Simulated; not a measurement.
# One crystal, many levels of theory: GaS (layers cut from the bulk crystal), part 2 of 2

Aim: the gap of GaS (layers cut from the bulk crystal) at several levels of theory on one structure, with the time that each takes.

Density functionals, hybrids and G0W0, plane waves, PAW. Known limits of the many-body steps: finite bands, screening cutoff and k mesh; no spin-orbit coupling in G0W0; d shells not analysed; screening cutoff under 40 eV in some runs.

So far. Step 3 (PBE+SOC on the 6×6×1 mesh): Over mesh and listed points the gap is 2.535 eV, from k = (0.100, 0.100, 0.000) to k = (0.500, 0.000, 0.000). The least direct gap found is 2.710 eV, at k = Γ. On the 6×6×1 mesh alone the same run gives 2.542 eV, so that mesh misses an edge of PBE+SOC: 2.542 − 2.535 = +0.007 eV. PBE+SOC against PBE: 2.535 − 2.537 = −0.002 eV, with the same mesh, set of files (read in its fully relativistic form for the spin-orbit run) and cutoff, and both edges at the same k points.

**5. G0W0@PBE, 6×6×1 mesh, 291 empty bands, screening to 50 eV, PAW set soft_1 files**

G0W0 replaces the xc potential by a self-energy built once from the orbitals of the start. Levels are corrected in the window of bands that the input names, at points of the mesh.

This step: G0W0 on PBE, plane waves, PAW; PAW set soft_1.

The input, input.yaml:

```yaml
crystal:
  lattice:
    - [3.5916923654, 0.0, 0.0]
    - [-1.7958461827, 3.110496831, 0.0]
    - [0.0, 0.0, 32.5]
  atoms:
    - { symbol: S, position: [0.6666666667, 0.3333333333, 0.4286918866] }
    - { symbol: Ga, position: [0.3333333333, 0.6666666667, 0.4623077254] }
    - { symbol: Ga, position: [0.3333333333, 0.6666666667, 0.5376922746] }
    - { symbol: S, position: [0.6666666667, 0.3333333333, 0.5713081134] }
  periodic: [true, true, false]
kpoints:
  mp_grid: { grid: [6, 6, 1] }
hamiltonian:
  xc: pbe
  pseudopotentials: { kind: paw, paw: { folder: soft_1 } }
scf:
  occupations: { method: fixed }
  convergence: { dr2_threshold: 1.0e-10 }
gw:
  n_empty_bands: 291
  ecut_chi: 50.0
  qp_bands: [v2, c2]
  qp_kpoints: band_edges
  screening: { model: contour_deformation }
```

Command:

```
> dft run input.yaml --threads 4 --pin off --max-ram 17510MiB --backend cpu --events-out ev --progress --plain --runs-dir out
```

Numbers of over 12 decimals in the logs are rounded to 6 here.

The log of the run:

```text
[...]
Crystal: 4 atoms, lattice volume = 363.088 Å³
Basis set: ecut = 420 eV, 6985 PW (Γ)
Bands: 23, of which v1, the nominal top of the filled ones, is band 19 counted from 1 (18 counted from 0)
Symmetry: 12 space group operations
[...]
k-points: 7 of 36 (time reversal used)
[...]
1    21     -2.3524    -7.6690    -3.6397   -12.1966  0.7839    -1.4494    -1.4646  root
[...]
6    18     -7.8152   -18.0227     2.6939   -14.6727  0.7320    -8.4825    -8.4712  root
     6    19     -7.6160   -15.8838     1.7584   -13.4355  0.7626    -8.3149    -8.3058  root
     6    20     -3.5174    -7.3672    -3.1399   -11.0563  0.7878    -2.9636    -2.9682  root
     6    21     -2.3695   -10.0417    -3.5550   -14.7971  0.7733    -1.1398    -1.1690  root
[key lines of the parts left out:]
SCF converged after 11 iterations
Free energy (F): -9372.788228 eV
Fermi energy:    -6.268082 eV
```

Wall time 2 min (4 threads of Arm Neoverse V2, shared host); peak memory 2.8 GiB.

This step gave:

* bands summed: 310
* plane waves in the screening matrix: 277
* G0W0 gap over the corrected points: 3.788 eV
* k of the valence top: 0, 0.1667, 0
* k of the conduction bottom: 0, -0.5, 0
* starting gap on the mesh: 2.543 eV
* Z at the valence top: 0.7639
* Z at the conduction bottom: 0.7883
* least direct G0W0 gap over the corrected points: 4.380 eV

Over all 7 irreducible mesh points the G0W0 gap is 3.788 eV, from k = (0.000, 0.167, 0.000) to k = (0.000, -0.500, 0.000). The PBE gap of this run on the mesh is 2.543 eV. The two states that bound the G0W0 gap lie that far apart at the start, so the correction of the gap is 3.788 − 2.543 = +1.245 eV.

**6. The ladder**

Each gap is the least one over the points named; times are wall times on shared hosts, not benchmarks. A G0W0 time includes the run's own self-consistent start. Runs with listed points see these and the mesh alone, so an edge that moves elsewhere is missed. Rows marked * are further runs, not shown as steps, whose inputs differ from the G0W0 step on the same start in the columns given; solver thresholds can differ too. Symmetry makes (0.500, 0.000, 0.000) and (0.000, -0.500, 0.000) one point.

```csv
level,mesh,"files, cutoff","bands summed, screening",points,gap (eV),valence top,conduction bottom,least direct gap (eV),time
PBE,6×6×1,"soft_1 PAW, 420 eV",-,mesh and path,2.537,"(0.100, 0.100, 0.000)","(0.500, 0.000, 0.000)",2.713,4.7 s
PBE+SOC,6×6×1,"soft_1 PAW, 420 eV",-,mesh and listed points,2.535,"(0.100, 0.100, 0.000)","(0.500, 0.000, 0.000)",2.710,15 s
HSE06,6×6×1,"soft_1 PAW, 420 eV",-,mesh and listed points,3.298,"(0.100, 0.100, 0.000)","(0.500, 0.000, 0.000)",3.737,65 s
G0W0@PBE*,6×6×1,"soft_1 PAW, 420 eV","141, 28 eV",all 7 irreducible mesh points,3.723,"(0.000, 0.167, 0.000)","(0.000, -0.500, 0.000)",4.390,33 s
G0W0@PBE,6×6×1,"soft_1 PAW, 420 eV","310, 50 eV",all 7 irreducible mesh points,3.788,"(0.000, 0.167, 0.000)","(0.000, -0.500, 0.000)",4.380,2 min
```

**7. Outcome**

```json
{"PBE, over mesh and path": "2.537 eV", "PBE+SOC, over mesh and listed points": "2.535 eV", "HSE06, over mesh and listed points": "3.298 eV", "G0W0@PBE (310 bands, 6×6×1), over all 7 irreducible mesh points": "3.788 eV", "known limits": "finite bands, screening cutoff and k mesh; no spin-orbit coupling in G0W0; d shells not analysed; screening cutoff under 40 eV in some runs"}
```

**Reading.** The rows run from 2.535 eV (PBE+SOC) to 3.788 eV (G0W0@PBE (310 bands, 6×6×1)). They differ in bands and screening cutoff of G0W0 and the points over which the gap was sought as well as in level, so only pairs that share these are like for like. PBE+SOC against PBE: 2.535 − 2.537 = −0.002 eV, with the same mesh, set of files (read in its fully relativistic form for the spin-orbit run) and cutoff, and both edges at the same k points. The spin-orbit run sees mesh and listed points alone, so its gap is an upper bound: the coupling can move an edge off these points, the more so as this crystal has no centre of inversion, and the change over the zone, its sign included where it is small, is not known. HSE06 against PBE: 3.298 − 2.537 = +0.761 eV, with the same mesh, files and cutoff, and both edges at the same k points. G0W0@PBE (310 bands, 6×6×1) moves the gap of its own start on the mesh by 3.788 − 2.543 = +1.245 eV, between the same two levels. Over mesh and path, PBE puts the valence top at k = (0.100, 0.100, 0.000), where no G0W0 correction was computed. The G0W0 gap over the whole zone is therefore not known from this run; at its settings it can only be equal to or under the 3.788 eV found, and no correction is carried over from another point. For the start itself the gap is 2.537 eV over mesh and path and 2.543 eV on the mesh of the G0W0 run. What spin-orbit coupling does to the G0W0 levels was not computed, so no sum with the G0W0 gap is formed. For G0W0@PBE: from 141 bands and 28 eV to 310 bands and 50 eV the gap moves by 3.788 − 3.723 = +0.065 eV; bands and screening cutoff rise together, so their parts are not told apart. Two runs can't test a law of convergence, so the limit is not known. The G0W0 runs are scalar-relativistic. One-shot GW is known to converge slowly in bands for compounds with shallow d shells. The cell holds Ga; the filling of the d shell and its place against the gap were not analysed here. No pair of G0W0 runs that differ in the mesh alone is shown (6×6×1 is a supercell whose nearest images lie 22 Å apart), so the error from the mesh is not known here. G0W0 is shown with one set of atomic data (soft_1 PAW), so the error from the files is not known here. A screening cutoff under 40 eV is crude: G0W0@PBE with 141 bands at 28 eV.

[Paths, hosts, dates, memory and timing lines, banners, echoed tables and standing remarks are left out of the program output.]

[Logs are printed without paths, hosts, clocks, repeated set-up lines and the standing remarks that a program may print on its own settings, such as how far it seeks lower states.]

[Runs of the session that timed out or met a known fault of the program may be left out.]

[Cells called generated may have been cut or substituted from an entry of the Crystallography Open Database or the Materials Project.]

[Hosts, paths, dates, database ids (printed as entryN), source tags and the programs' standing remarks are cut or masked in the printed files.]
